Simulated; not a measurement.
# AcCl3: band edges against volume, part 3 of 4

How does the volume move the gap of AcCl3?

DFT LDA, scalar-relativistic, plane waves, PAW.

So far, gap on the ground-state mesh (eV): step 2 (the cell as tabulated) 4.93; step 3 (effective masses) 4.93; step 6 (curvature at the band edges, V/V0 1.05) 4.89.

The database entry behind the starting cell is an old determination (1948), so it need not match the best structure at ambient conditions.

## 9. Curvature at the band edges, V/V0 1.025

File input.yaml:

```yaml
crystal:
  lattice:
    - [7.7670905391, 0.0, 0.0]
    - [-3.8835452696, 6.7264977204, 0.0]
    - [0.0, 0.0, 4.5104623269]
  atoms:
    - { symbol: Ac, position: [0.3333333333, 0.6666666667, 0.25] }
    - { symbol: Ac, position: [0.6666666667, 0.3333333333, 0.75] }
    - { symbol: Cl, position: [0.3997433926, 0.3134151329, 0.25] }
    - { symbol: Cl, position: [0.0863282597, 0.3997433926, 0.75] }
    - { symbol: Cl, position: [0.6865848671, 0.0863282597, 0.25] }
    - { symbol: Cl, position: [0.6002566074, 0.6865848671, 0.75] }
    - { symbol: Cl, position: [0.9136717403, 0.6002566074, 0.25] }
    - { symbol: Cl, position: [0.3134151329, 0.9136717403, 0.75] }
kpoints:
  mp_grid: { grid: [6, 6, 6] }
hamiltonian:
  xc: lda
scf:
  occupations: { method: gaussian, width: 0.01 }
  n_extra_bands: 14
output:
  eigenvalues: true
  eigenstates:
    kpoints:
      - [0.0, 0.0, 0.0]
      - [0.009889367, -0.004944683, 0.0]
      - [0.0, 0.008564443, 0.0]
      - [0.0, 0.0, 0.005742899]
      - [0.006992838, 0.002559556, 0.0]
      - [0.006992838, -0.009552395, 0.0]
      - [0.006992838, -0.003496419, 0.004060843]
      - [0.006992838, -0.003496419, -0.004060843]
      [... 98 more points cut here ...]
checkpoint:
  read: start.run
  write: ck
  compress: false
  write_wavefunctions: false
  write_every: 100000
```

On the command line:

```sh
$ dft run input.yaml --threads 4 --pin off --max-ram 9216MiB --backend cpu --events-out ev --progress --plain --runs-dir out
```

Numbers of over 12 decimals in the logs are rounded to 6 here.

What it wrote:

```text
[...]
Crystal: 8 atoms, lattice volume = 235.651 Å³
Basis set: ecut = 590 eV, 7673 PW (Γ)
Bands: 56, of which v1, the nominal top of the filled ones, is band 42 counted from 1 (41 counted from 0)
Symmetry: 12 space group operations
[...]
k-points: 32 of 216
[...]
--- Band table (eV; the first three rows and the last of 32) ---
  k-point 0: bands = [... 38 lower, 3.7927, 4.0742, 4.1095, 4.1095, 9.0735, 9.6466, 9.6466, 9.7612, ... 10 higher]
  k-point 1: bands = [... 38 lower, 3.7025, 3.7565, 3.9913, 3.9913, 9.2334, 9.6389, 9.6389, 10.2545, ... 10 higher]
  k-point 2: bands = [... 38 lower, 3.5495, 3.6166, 3.8703, 3.8703, 9.6728, 9.8861, 9.8861, 10.3814, ... 10 higher]
  k-point 31: bands = [... 38 lower, 3.6958, 3.6958, 3.8998, 3.8998, 10.3234, 10.3234, 10.4937, 10.4937, ... 10 higher]
[key lines of the parts left out:]
SCF converged after 3 iterations
Free energy (F): -37636.904009 eV
Fermi energy:    6.633738 eV
```

Wall time 35 s (4 threads of Intel Xeon at 2.60GHz (Ice Lake), shared host); peak memory 1.9 GiB.

Principal masses from central differences at 0.008 and 0.03 1/Å; none where several bands meet, where no mass tensor could be fitted or where the gap at the point is too small for a parabola. Band extrema:

| band | point | k1 | k2 | k3 | valleys in the zone | degeneracy | E - E_VBM (eV) | direct gap there (eV) | m1 (m_e) | m2 (m_e) | m3 (m_e) | DOS mass of one valley (m_e) | conductivity mass (m_e) | non-parabolicity (1/eV) |
| --- | --- | --- | --- | --- | --- | --- | --- | --- | --- | --- | --- | --- | --- | --- |
| conduction | Γ | 0 | 0 | 0 | 1 | 1 | 4.88 | 4.964 | 0.903 | 0.903 | 1.2 | 0.992 | 0.984 | - |
| valence | M | 0 | -0.5 | 0 | 3 | 1 | 0 | 5.182 | 1.05 | 1.63 | 2.44 | 1.61 | 1.51 | - |

At V/V0 = 1.025 the gap is 4.88 eV, from M to Γ, against 4.89 eV (M to Γ) at 1.05.

## 10. Another volume, V/V0 0.975

The next volume of the series.

The cell differs from the one that the last finished run ended in (a 7.767 → 7.566 Å, b 7.767 → 7.566 Å, c 4.510 → 4.522 Å).

File input.yaml:

```yaml
crystal:
  lattice:
    - [7.5658794183, 0.0, 0.0]
    - [-3.7829397091, 6.5522437782, 0.0]
    - [0.0, 0.0, 4.5216788605]
  atoms:
    - { symbol: Ac, position: [0.3333333333, 0.6666666667, 0.25] }
    - { symbol: Ac, position: [0.6666666667, 0.3333333333, 0.75] }
    - { symbol: Cl, position: [0.3956236281, 0.3092786032, 0.25] }
    - { symbol: Cl, position: [0.0863450249, 0.3956236281, 0.75] }
    - { symbol: Cl, position: [0.6907213968, 0.0863450249, 0.25] }
    - { symbol: Cl, position: [0.6043763719, 0.6907213968, 0.75] }
    - { symbol: Cl, position: [0.9136549751, 0.6043763719, 0.25] }
    - { symbol: Cl, position: [0.3092786032, 0.9136549751, 0.75] }
kpoints:
  mp_grid: { grid: [6, 6, 6] }
hamiltonian:
  xc: lda
scf:
  occupations: { method: gaussian, width: 0.02 }
output:
  forces: true
  stress: true
  eigenvalues: true
relax:
  adjacent_minimum: "off"
  f_tol: 0.001
  max_steps: 60
  cell: { stress_tol: 0.02, fix: [volume] }
```

What it wrote:

```text
[...]
Crystal: 8 atoms, lattice volume = 224.155 Å³
Basis set: ecut = 590 eV, 7283 PW (Γ)
Bands: 51, of which v1, the nominal top of the filled ones, is band 42 counted from 1 (41 counted from 0)
Symmetry: 12 space group operations
[...]
k-points: 32 of 216
[...]
- [0, 0, 4.479584]
  atoms:
    - { symbol: Ac, position: [0.333333, 0.666667, 0.25] }
    - { symbol: Ac, position: [0.666667, 0.333333, 0.75] }
    - { symbol: Cl, position: [0.391573, 0.305459, 0.25] }
    - { symbol: Cl, position: [0.086114, 0.391573, 0.75] }
    - { symbol: Cl, position: [0.694541, 0.086114, 0.25] }
    - { symbol: Cl, position: [0.608427, 0.694541, 0.75] }
    - { symbol: Cl, position: [0.913886, 0.608427, 0.25] }
    - { symbol: Cl, position: [0.305459, 0.913886, 0.75] }
[key lines of the parts left out:]
SCF converged after 5 iterations
Free energy (F): -37637.029334 eV
Fermi energy:    7.195844 eV
P = ⅓ Tr σ = -1.1158 GPa (-11.158 kbar)
```

The job ended after 50 s (4 threads; peak memory 1.4 GiB).

The steps of the relaxation:

```csv
step,energy less that of the first step (eV),largest force component (eV/Å),pressure (GPa),volume (Å³)
1,0.0000,0.1159,-0.60,224.16
2,-0.0130,0.0293,-1.29,224.16
3,-0.0140,0.0023,-1.14,224.16
4,-0.0141,0.0005,-1.12,224.16
5*,-0.0141,0.0005,-1.12,224.16
```

Relaxation steps marked * repeat the geometry before them on a plane-wave basis chosen anew for their cell, so energy and pressure can jump there.

Forces are held to the 12 operations that the run works with; a distortion that breaks them can't arise in this run.

```
conventional cell, symmetrised  before  after  change
                         a (Å)   7.566  7.601  +0.5 %
                         b (Å)   7.566  7.601  +0.5 %
                         c (Å)   4.522  4.480  -0.9 %
              volume (Å³/atom)   28.02  28.02  +0.0 %
```

The atoms that moved most (Å, as changes of fractional coordinates times the final cell):

```
atom      dx      dy     dz  length
 Cl7  -0.014   0.027  0.000   0.030
 Cl8  -0.030   0.002  0.000   0.030
 Cl3  -0.016  -0.025  0.000   0.030
 Cl4   0.014  -0.027  0.000   0.030
 Cl6   0.016   0.025  0.000   0.030
 Cl5   0.030  -0.002  0.000   0.030
```

The relaxed structure:

```cif
data_structure
_symmetry_space_group_name_H-M 'P 1'
_symmetry_Int_Tables_number 1
_cell_length_a 7.6013
_cell_length_b 7.6013
_cell_length_c 4.4796
_cell_angle_alpha 90.000
_cell_angle_beta 90.000
_cell_angle_gamma 120.000
_cell_volume 224.16
loop_
_atom_site_label
_atom_site_type_symbol
_atom_site_fract_x
_atom_site_fract_y
_atom_site_fract_z
_atom_site_occupancy
Ac1 Ac 0.33333 0.66667 0.25000 1
Ac2 Ac 0.66667 0.33333 0.75000 1
Cl3 Cl 0.39157 0.30546 0.25000 1
Cl4 Cl 0.08611 0.39157 0.75000 1
Cl5 Cl 0.69454 0.08611 0.25000 1
Cl6 Cl 0.60843 0.69454 0.75000 1
Cl7 Cl 0.91389 0.60843 0.25000 1
Cl8 Cl 0.30546 0.91389 0.75000 1
```

The relaxation ends with a largest force component of 5.3e-4 eV/Å.

## 11. Band mesh and path, V/V0 0.975

File input.yaml:

```yaml
crystal:
  lattice:
    - [7.60134465, 0.0, 0.0]
    - [-3.800672325, 6.5829575699, 0.0]
    - [0.0, 0.0, 4.4795841264]
  atoms:
    - { symbol: Ac, position: [0.3333333333, 0.6666666667, 0.25] }
    - { symbol: Ac, position: [0.6666666667, 0.3333333333, 0.75] }
    - { symbol: Cl, position: [0.3915733351, 0.3054592508, 0.25] }
    - { symbol: Cl, position: [0.0861140843, 0.3915733351, 0.75] }
    - { symbol: Cl, position: [0.6945407492, 0.0861140843, 0.25] }
    - { symbol: Cl, position: [0.6084266649, 0.6945407492, 0.75] }
    - { symbol: Cl, position: [0.9138859157, 0.6084266649, 0.25] }
    - { symbol: Cl, position: [0.3054592508, 0.9138859157, 0.75] }
kpoints:
  mp_grid: { grid: [6, 6, 6] }
  band_path:
    path:
      - [[0.0, 0.0, 0.0], [0.5, 0.0, 0.0], [0.33333333, 0.33333333, 0.0], [0.0, 0.0, 0.0], [0.0, 0.0, 0.5], [0.5, 0.0, 0.5], [0.33333333, 0.33333333, 0.5], [0.0, 0.0, 0.5]]
      - [[0.5, 0.0, 0.5], [0.5, 0.0, 0.0]]
      - [[0.33333333, 0.33333333, 0.5], [0.33333333, 0.33333333, 0.0]]
    npoints: 8
hamiltonian:
  xc: lda
scf:
  occupations: { method: gaussian, width: 0.01 }
  n_extra_bands: 14
output:
  eigenvalues: true
  boltztrap: { nscf_kmesh: [6, 6, 8] }
checkpoint:
  read: start.run
  write: ck
  compress: false
  write_wavefunctions: false
  write_every: 100000
```

What it wrote:

```text
[...]
Crystal: 8 atoms, lattice volume = 224.155 Å³
Basis set: ecut = 590 eV, 7301 PW (Γ)
Bands: 56, of which v1, the nominal top of the filled ones, is band 42 counted from 1 (41 counted from 0)
Symmetry: 12 space group operations
[...]
k-points: 32 of 216
[...]
--- Band table (eV; the first three rows and the last of 32) ---
  k-point 0: bands = [... 38 lower, 4.2818, 4.7031, 4.7283, 4.7283, 9.6180, 10.3266, 10.3266, 10.5124, ... 10 higher]
  k-point 1: bands = [... 38 lower, 4.2453, 4.2934, 4.5880, 4.5880, 9.8003, 10.2879, 10.2879, 10.8795, ... 10 higher]
  k-point 2: bands = [... 38 lower, 4.1059, 4.1059, 4.4192, 4.4192, 10.2818, 10.5067, 10.5067, 10.9953, ... 10 higher]
  k-point 31: bands = [... 38 lower, 4.2629, 4.2629, 4.4663, 4.4663, 11.1187, 11.1187, 11.1731, 11.1731, ... 10 higher]
[key lines of the parts left out:]
SCF converged after 3 iterations
Free energy (F): -37637.029334 eV
Fermi energy:    7.195809 eV
```

It took 26 s on 4 threads; peak memory 1.5 GiB; 1.7 min of CPU time.

## 12. Curvature at the band edges, V/V0 0.975

input.yaml, the sections that differ from step 11:

```yaml
kpoints:
  mp_grid: { grid: [6, 6, 6] }
output:
  eigenvalues: true
  eigenstates:
    kpoints:
      - [0.0, 0.0, 0.0]
      - [0.009678333, -0.004839166, 0.0]
      - [0.0, 0.008381682, 0.0]
      - [0.0, 0.0, 0.005703584]
      - [0.006843615, 0.002504937, 0.0]
      - [0.006843615, -0.009348551, 0.0]
      - [0.006843615, -0.003421807, 0.004033043]
      - [0.006843615, -0.003421807, -0.004033043]
      [... 151 more points cut here ...]
# crystal, hamiltonian, scf, checkpoint: as in step 11
```

What it wrote:

```text
[...]
Crystal: 8 atoms, lattice volume = 224.155 Å³
Basis set: ecut = 590 eV, 7301 PW (Γ)
Bands: 56, of which v1, the nominal top of the filled ones, is band 42 counted from 1 (41 counted from 0)
Symmetry: 12 space group operations
[...]
k-points: 32 of 216
[...]
--- Band table (eV; the first three rows and the last of 32) ---
  k-point 0: bands = [... 38 lower, 4.2818, 4.7031, 4.7283, 4.7283, 9.6180, 10.3266, 10.3266, 10.5124, ... 10 higher]
  k-point 1: bands = [... 38 lower, 4.2453, 4.2934, 4.5880, 4.5880, 9.8003, 10.2879, 10.2879, 10.8795, ... 10 higher]
  k-point 2: bands = [... 38 lower, 4.1059, 4.1059, 4.4192, 4.4192, 10.2818, 10.5067, 10.5067, 10.9953, ... 10 higher]
  k-point 31: bands = [... 38 lower, 4.2629, 4.2629, 4.4663, 4.4663, 11.1187, 11.1187, 11.1731, 11.1731, ... 10 higher]
[key lines of the parts left out:]
SCF converged after 3 iterations
Free energy (F): -37637.029334 eV
Fermi energy:    7.195809 eV
```

The job ended after 45 s (4 threads; peak memory 2.3 GiB; 2.9 min of CPU time).

Principal masses from central differences at 0.008 and 0.03 1/Å; none where several bands meet, where no mass tensor could be fitted or where the gap at the point is too small for a parabola. Band extrema:

| band | point | k1 | k2 | k3 | valleys in the zone | degeneracy | E - E_VBM (eV) | direct gap there (eV) | m1 (m_e) | m2 (m_e) | m3 (m_e) | DOS mass of one valley (m_e) | conductivity mass (m_e) | non-parabolicity (1/eV) |
| --- | --- | --- | --- | --- | --- | --- | --- | --- | --- | --- | --- | --- | --- | --- |
| conduction | Γ | 0 | 0 | 0 | 1 | 1 | 4.844 | 4.89 | 0.777 | 0.777 | 1.05 | 0.859 | 0.851 | - |
| valence | M | 0 | -0.5 | 0 | 3 | 1 | 0 | 5.242 | 1.07 | 1.45 | 3.4 | 1.74 | 1.56 | - |
| valence | Γ | 0 | 0 | 0 | 1 | 2 | -0.0453 | 4.89 | - | - | - | - | - | - |

At V/V0 = 0.975 the gap is 4.84 eV, from M to Γ, against 4.88 eV (M to Γ) at 1.025.

## 13. Another volume, V/V0 0.95

The next volume of the series.

The cell differs from the one that the last finished run ended in (a 7.601 → 7.501 Å, b 7.601 → 7.501 Å; other edges change by under 0.2 %).

File input.yaml:

```yaml
crystal:
  lattice:
    - [7.5006530741, 0.0, 0.0]
    - [-3.750326537, 6.4957561071, 0.0]
    - [0.0, 0.0, 4.4826969306]
  atoms:
    - { symbol: Ac, position: [0.3333333333, 0.6666666667, 0.25] }
    - { symbol: Ac, position: [0.6666666667, 0.3333333333, 0.75] }
    - { symbol: Cl, position: [0.3956236281, 0.3092786032, 0.25] }
    - { symbol: Cl, position: [0.0863450249, 0.3956236281, 0.75] }
    - { symbol: Cl, position: [0.6907213968, 0.0863450249, 0.25] }
    - { symbol: Cl, position: [0.6043763719, 0.6907213968, 0.75] }
    - { symbol: Cl, position: [0.9136549751, 0.6043763719, 0.25] }
    - { symbol: Cl, position: [0.3092786032, 0.9136549751, 0.75] }
kpoints:
  mp_grid: { grid: [6, 6, 6] }
hamiltonian:
  xc: lda
scf:
  occupations: { method: gaussian, width: 0.02 }
output:
  forces: true
  stress: true
  eigenvalues: true
relax:
  adjacent_minimum: "off"
  f_tol: 0.001
  max_steps: 60
  cell: { stress_tol: 0.02, fix: [volume] }
```

What it wrote:

```text
[...]
Crystal: 8 atoms, lattice volume = 218.408 Å³
Basis set: ecut = 590 eV, 7091 PW (Γ)
Bands: 51, of which v1, the nominal top of the filled ones, is band 42 counted from 1 (41 counted from 0)
Symmetry: 12 space group operations
[...]
k-points: 32 of 216
[...]
atoms:
    - { symbol: Ac, position: [0.333333, 0.666667, 0.250000] }
    - { symbol: Ac, position: [0.666667, 0.333333, 0.750000] }
    - { symbol: Cl, position: [0.387466, 0.301137, 0.250000] }
    - { symbol: Cl, position: [0.086329, 0.387466, 0.750000] }
    - { symbol: Cl, position: [0.698863, 0.086329, 0.250000] }
    - { symbol: Cl, position: [0.612534, 0.698863, 0.750000] }
    - { symbol: Cl, position: [0.913671, 0.612534, 0.250000] }
    - { symbol: Cl, position: [0.301137, 0.913671, 0.750000] }
[key lines of the parts left out:]
SCF converged after 5 iterations
Free energy (F): -37637.056368 eV
Fermi energy:    7.500651 eV
P = ⅓ Tr σ = -0.3757 GPa (-3.757 kbar)
```

Elapsed: 46 s, on 4 threads; peak memory 1.4 GiB.

(Part 3 of 4 ends here.)

[Launcher and loader lines and one remark on files are left out of these logs.]

[Logs are printed without paths, hosts, clocks, repeated set-up lines and the standing remarks that a program may print on its own settings, such as how far it seeks lower states.]

[Hosts, paths, dates, database ids (printed as entryN), source tags and the programs' standing remarks are cut or masked in the printed files.]
